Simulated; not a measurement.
**Charge state +1 of V_Mg-V_H in MgH2 (P4_2/mnm)**

How does the lattice of MgH2 (P4_2/mnm) respond to V_Mg-V_H at charge +1, and which states lie at the filling edge? The model is a cell of 72 host atoms with 1 Mg and 1 H taken out.

Main program and level: unnamed code; plane-wave PAW DFT, PBEsol; relaxation and single points of a defect supercell at fixed charge in a uniform background.

## (1) The structure

The cell holds 70 atoms: 23 Mg and 47 H. Cell: a = 8.954 Å, b = 8.954 Å, c = 9.023 Å, α = 90.0°, β = 90.0°, γ = 90.0°. It derives from MgH2 (space group P4_2/mnm). Nearest the centre at fractional (0.576, 0.576, 0.667): H28 at 2.17 Å, H48 at 2.17 Å, H54 at 2.17 Å, H34 at 2.17 Å, Mg61 at 2.67 Å, Mg67 at 2.67 Å, H15 at 2.89 Å, H65 at 3.16 Å. The cell carries charge +1.

Coordinates:

```xyz
70
Lattice="8.9544 0.0000 0.0000 0.0000 8.9544 0.0000 0.0000 0.0000 9.0232" Properties=species:S:1:pos:R:3 pbc="T T T"
Mg    2.2386    2.2386    1.5039
Mg    0.0000    0.0000    0.0000
H     3.1141    3.1141    0.0000
H     3.6017    0.8755    1.5039
H     1.3631    1.3631    0.0000
H     0.8755    3.6017    1.5039
Mg    2.2386    2.2386    4.5116
Mg    0.0000    0.0000    3.0077
H     3.1141    3.1141    3.0077
H     3.6017    0.8755    4.5116
H     1.3631    1.3631    3.0077
H     0.8755    3.6017    4.5116
Mg    2.2386    2.2386    7.5194
Mg    0.0000    0.0000    6.0155
H     3.1141    3.1141    6.0155
H     3.6017    0.8755    7.5194
H     1.3631    1.3631    6.0155
H     0.8755    3.6017    7.5194
Mg    2.2386    6.7158    1.5039
Mg    0.0000    4.4772    0.0000
H     3.1141    7.5913    0.0000
H     3.6017    5.3527    1.5039
H     1.3631    5.8403    0.0000
H     0.8755    8.0789    1.5039
Mg    2.2386    6.7158    4.5116
Mg    0.0000    4.4772    3.0077
H     3.1141    7.5913    3.0077
H     3.6017    5.3527    4.5116
H     1.3631    5.8403    3.0077
H     0.8755    8.0789    4.5116
Mg    2.2386    6.7158    7.5194
Mg    0.0000    4.4772    6.0155
H     3.1141    7.5913    6.0155
H     3.6017    5.3527    7.5194
H     1.3631    5.8403    6.0155
H     0.8755    8.0789    7.5194
Mg    6.7158    2.2386    1.5039
Mg    4.4772    0.0000    0.0000
H     7.5913    3.1141    0.0000
H     8.0789    0.8755    1.5039
H     5.8403    1.3631    0.0000
H     5.3527    3.6017    1.5039
Mg    6.7158    2.2386    4.5116
Mg    4.4772    0.0000    3.0077
H     7.5913    3.1141    3.0077
H     8.0789    0.8755    4.5116
H     5.8403    1.3631    3.0077
H     5.3527    3.6017    4.5116
Mg    6.7158    2.2386    7.5194
Mg    4.4772    0.0000    6.0155
H     7.5913    3.1141    6.0155
H     8.0789    0.8755    7.5194
H     5.8403    1.3631    6.0155
H     5.3527    3.6017    7.5194
Mg    6.7158    6.7158    1.5039
Mg    4.4772    4.4772    0.0000
H     7.5913    7.5913    0.0000
H     8.0789    5.3527    1.5039
H     5.8403    5.8403    0.0000
H     5.3527    8.0789    1.5039
Mg    6.7158    6.7158    4.5116
Mg    4.4772    4.4772    3.0077
H     7.5913    7.5913    3.0077
H     8.0789    5.3527    4.5116
H     5.8403    5.8403    3.0077
H     5.3527    8.0789    4.5116
Mg    6.7158    6.7158    7.5194
H     7.5913    7.5913    6.0155
H     8.0789    5.3527    7.5194
H     5.3527    8.0789    7.5194
```

The host's dielectric constants go in as inputs: (4.16, 4.16, 4.21) for the electrons alone, (11.89, 11.89, 8.50) with the ions, from a response run on this crystal (DFPT, PBEsol) at that run's own cell.

The cell's shortest repeat is 9.0 Å.

## (2) Relaxing the atoms, PBEsol

Each atom starts 0.05 Å or so off its site in a random direction: a symmetric start keeps its symmetry, and would miss off-centre moves and Jahn–Teller distortions. Forces are taken at one point at (¼, ¼, ¼). The cell holds 1 electron fewer than the neutral one, with a uniform background that keeps it neutral on the whole.

qp1.relax/input.yaml

```yaml
crystal:
  lattice:
    - [4.47718515, 0.0, 0.0]
    - [0.0, 4.47718515, 0.0]
    - [0.0, 0.0, 3.0077407]
  atoms:
    - { symbol: Mg, position: [0.5, 0.5, 0.5] }
    - { symbol: Mg, position: [0.0, 0.0, 0.0] }
    - { symbol: H, position: [0.69554375, 0.69554375, 0.0] }
    - { symbol: H, position: [0.80445625, 0.19554375, 0.5] }
    - { symbol: H, position: [0.30445625, 0.30445625, 0.0] }
    - { symbol: H, position: [0.19554375, 0.80445625, 0.5] }
  supercell: [2, 2, 3]
  defects: [{ vacancy: 67 }, { vacancy: 70 }]
total_charge: 1
basis:
  ecutwfc: 420
  xc_grid: 2
hamiltonian:
  xc: pbesol
kpoints:
  mp_grid: { grid: [1, 1, 1], shift: [0.25, 0.25, 0.25] }
scf:
  occupations: { method: fixed }
  max_iter: 60
output:
  forces: true
  charged_corrections:
    epsilon: [4.16, 4.16, 4.21]
    static_epsilon: [11.89, 11.89, 8.5]
    defect_position: [0.576114, 0.576114, 0.666667]
relax:
  f_tol: 0.02
  max_steps: 80
  random_displacement: { amplitude: 0.05, seed: 6939 }
checkpoint:
  write: "../qp1.relax.run"
  compress: false
  write_wavefunctions: true
  write_every: 100000
```

Started as:

```sh
$ dft run input.yaml --threads 4 --pin off --max-ram 7536MiB --backend cpu --events-out ev --progress --plain --runs-dir out
```

Numbers of over 12 decimals in the logs are rounded to 6 here.

What it wrote:

```text
[... repeated set-up lines and file paths are left out, and long positions are rounded to six places ...]
Engine: dft, aarch64-unknown-linux-gnu
Pseudopotentials: kind: paw
Pseudopotential: Mg, paw, valence charge 10, recommended cutoff 420 eV (normal), Mg.paw
Pseudopotential: H, paw, valence charge 1, recommended cutoff 420 eV (normal), H.paw
Functional definition: PBEsol
  exchange = pbesol_x
  correlation = pbesol_c
Crystal: 70 atoms, lattice volume = 723.489 Å³
Basis set: ecut = 420 eV, 14111 PW (Γ), exchange–correlation on 120×120×128 points (8 copies of the dense FFT grid, shifted against one another)
Bands: 208, of which v1, the nominal top of the filled ones, is band 138 counted from 1 (137 counted from 0)
Symmetry: 1 space group operations
k-points: 1
Non-local potential: Mg, projectors of the file, l = 0: 3, l = 1: 2, l = 2: 1
Non-local potential: H, projectors of the file, l = 0: 2, l = 1: 1
PAW form: soft (Blöchl's): semilocal exchange-correlation on the pseudo side does not see the compensation charge
PAW frozen core: Mg, regenerated for the run's functional, and the local potential with it (the file was generated under x = pbe(κ = 0.804, μ = 0.219515), c = pbe(β = 0.066725))
PAW one-centre angular grid: Mg, 110 points (default); XC on 64 Gauss nodes
PAW one-centre angular grid: H, 110 points (default); XC on 64 Gauss nodes
Initial density: superposition of atomic densities (neutral atoms scaled as one to the charged cell's electrons: chi_scale 0, normalization atom), corrected by the library's trained network
Initial wavefunctions: pseudopotential atomic-orbital guess
Functional: x = pbesol(κ = 0.804, μ = 0.123457), c = pbesol(β = 0.046)
SCF iter   1: F=—  HF=-44723.071928 eV  |F-HF|=—  |Δ(HF+E_count)|=         —  Δρ=1.98e-2  dr2=7.15e0  ethr=1.77e-3  ⟨swp⟩=5.0  Hψ=587  notcnv=0  defer=68
preconditioner: auto → Resta (q_TF=auto, 2.323 Å⁻¹)  ε∞=2.6  [insulator: Δε(μ)=0.085 eV  Ē_g=10.392 eV  n_scr=154 (ndim 8)  ℏωp=13.2 eV  f_vac=0.009  ε∞_Penn≈2.6]
SCF iter   2: F=—  HF=-44723.415980 eV  |F-HF|=—  |Δ(HF+E_count)|=   3.44e-1  Δρ=2.10e-2  dr2=8.69e0  ethr=1.77e-3  ⟨swp⟩=2.0  Hψ=248  notcnv=0  defer=68
SCF iter   3: F=—  HF=-44722.646936 eV  |F-HF|=—  |Δ(HF+E_count)|=   7.69e-1  Δρ=2.12e-2  dr2=8.23e0  ethr=1.77e-3  ⟨swp⟩=2.0  Hψ=172  notcnv=0  defer=68
SCF iter   4: F=—  HF=-44722.076321 eV  |F-HF|=—  |Δ(HF+E_count)|=   5.71e-1  Δρ=1.47e-2  dr2=4.25e0  ethr=1.77e-3  ⟨swp⟩=1.0  Hψ=216  notcnv=0  defer=67
SCF iter   5: F=—  HF=-44722.974343 eV  |F-HF|=—  |Δ(HF+E_count)|=   8.98e-1  Δρ=1.87e-2  dr2=7.02e0  ethr=1.54e-3  ⟨swp⟩=2.0  Hψ=152  notcnv=0  defer=68
SCF iter   6: F=—  HF=-44722.458312 eV  |F-HF|=—  |Δ(HF+E_count)|=   5.16e-1  Δρ=1.58e-2  dr2=5.08e0  ethr=1.54e-3  ⟨swp⟩=2.0  Hψ=217  notcnv=0  defer=65
SCF iter   7: F=—  HF=-44722.013268 eV  |F-HF|=—  |Δ(HF+E_count)|=   4.45e-1  Δρ=8.41e-3  dr2=1.47e0  ethr=1.54e-3  ⟨swp⟩=2.0  Hψ=146  notcnv=0  defer=64
SCF iter   8: F=—  HF=-44722.379707 eV  |F-HF|=—  |Δ(HF+E_count)|=   3.66e-1  Δρ=1.60e-2  dr2=5.29e0  ethr=5.33e-4  ⟨swp⟩=2.0  Hψ=176  notcnv=0  defer=68  recentre
SCF iter   9: F=—  HF=-44722.313161 eV  |F-HF|=—  |Δ(HF+E_count)|=   6.65e-2  Δρ=1.29e-2  dr2=3.20e0  ethr=5.33e-4  ⟨swp⟩=2.0  Hψ=218  notcnv=0  defer=67
SCF iter  10: F=—  HF=-44722.149953 eV  |F-HF|=—  |Δ(HF+E_count)|=   1.63e-1  Δρ=1.12e-2  dr2=2.40e0  ethr=5.33e-4  ⟨swp⟩=1.0  Hψ=144  notcnv=0  defer=64
[...]
SCF iter  51: F=—  HF=-44721.840185 eV  |F-HF|=—  |Δ(HF+E_count)|=   3.66e-3  Δρ=5.27e-3  dr2=5.18e-1  ethr=6.23e-5  ⟨swp⟩=1.0  Hψ=144  notcnv=0  defer=64
SCF iter  52: F=—  HF=-44721.841220 eV  |F-HF|=—  |Δ(HF+E_count)|=   1.04e-3  Δρ=4.74e-3  dr2=4.25e-1  ethr=6.23e-5  ⟨swp⟩=1.0  Hψ=144  notcnv=0  defer=64
SCF iter  53: F=—  HF=-44721.841629 eV  |F-HF|=—  |Δ(HF+E_count)|=   4.08e-4  Δρ=4.39e-3  dr2=3.61e-1  ethr=6.23e-5  ⟨swp⟩=1.0  Hψ=144  notcnv=0  defer=64
SCF iter  54: F=—  HF=-44721.843233 eV  |F-HF|=—  |Δ(HF+E_count)|=   1.60e-3  Δρ=5.42e-3  dr2=5.60e-1  ethr=6.23e-5  ⟨swp⟩=1.0  Hψ=144  notcnv=0  defer=64
SCF iter  55: F=—  HF=-44721.843730 eV  |F-HF|=—  |Δ(HF+E_count)|=   4.97e-4  Δρ=9.34e-3  dr2=1.75e0  ethr=6.23e-5  ⟨swp⟩=1.0  Hψ=144  notcnv=0  defer=64  recentre
SCF iter  56: F=—  HF=-44721.846908 eV  |F-HF|=—  |Δ(HF+E_count)|=   3.18e-3  Δρ=7.22e-3  dr2=9.97e-1  ethr=6.23e-5  ⟨swp⟩=1.0  Hψ=144  notcnv=0  defer=64
SCF iter  57: F=—  HF=-44721.841370 eV  |F-HF|=—  |Δ(HF+E_count)|=   5.54e-3  Δρ=4.99e-3  dr2=4.81e-1  ethr=6.23e-5  ⟨swp⟩=1.0  Hψ=144  notcnv=0  defer=64
SCF iter  58: F=—  HF=-44721.840382 eV  |F-HF|=—  |Δ(HF+E_count)|=   9.88e-4  Δρ=3.98e-3  dr2=3.03e-1  ethr=6.23e-5  ⟨swp⟩=1.0  Hψ=356  notcnv=0
SCF iter  59: F=—  HF=-44721.849065 eV  |F-HF|=—  |Δ(HF+E_count)|=   8.68e-3  Δρ=1.04e-2  dr2=2.24e0  ethr=6.23e-5  ⟨swp⟩=1.0  Hψ=356  notcnv=0  recentre
SCF iter  60: F=—  HF=-44721.844239 eV  |F-HF|=—  |Δ(HF+E_count)|=   4.83e-3  Δρ=9.02e-3  dr2=1.61e0  ethr=6.23e-5  ⟨swp⟩=1.0  Hψ=356  notcnv=0
Error: did not converge after 60 iterations: dr2 = 1.61e0 (threshold 1.00e-5), under the density mixer `msr1`, which `scf.mixing.algorithm: auto` chose by the deck's other keys (type `scf.mixing.algorithm: msr1` to keep it); [...]
```

Elapsed: 19 s, on 4 threads of Arm Neoverse V1, shared host; peak memory 0.93 GiB.

Reading the cycles: dr2 is the Hartree energy of the density residual (eV), the measure of convergence; HF is the Harris–Foulkes estimate of the energy, which meets the free energy F at convergence.

Residual by cycle:

cycle, log10 residual and a bar from the least value:
```
        1        0.9 ##############################
        6        0.7 ###########################
       12        0.1 #############
       17        0.2 ###############
       22        0.4 #####################
       28       -0.3 ###
       33        0.5 #######################
       39       -0.5 
       44       -0.3 #####
       49       -0.3 ####
       55        0.2 ################
       60        0.2 ################
```

The run stopped without converging, so none of its numbers is a property of the system.

After 60 cycles the residual stands at 1.6, against 1.2 at cycle 31 and a least value of 0.17. The cap of 60 cycles in the input ended the loop.

The program's message: “Error: did not converge after 60 iterations: dr2 = 1.61e0 (threshold 1.00e-5), under the density mixer `msr1`, which `scf.mixing.algorithm: auto` chose by the deck's other keys (type `scf.mixing.algor …”

[end of part 1 of 3]

[Logs are printed without paths, hosts, clocks, repeated set-up lines and the standing remarks that a program may print on its own settings, such as how far it seeks lower states.]

[Hosts, paths, dates, database ids (printed as entryN), source tags and the programs' standing remarks are cut or masked in the printed files.]

[A defect's name tells the site on which it was built; relaxed atoms can leave that site.]

[For some hosts the program warned that the k-mesh of the response run may be too coarse for force constants and the static dielectric constant; such warnings are not shown here.]
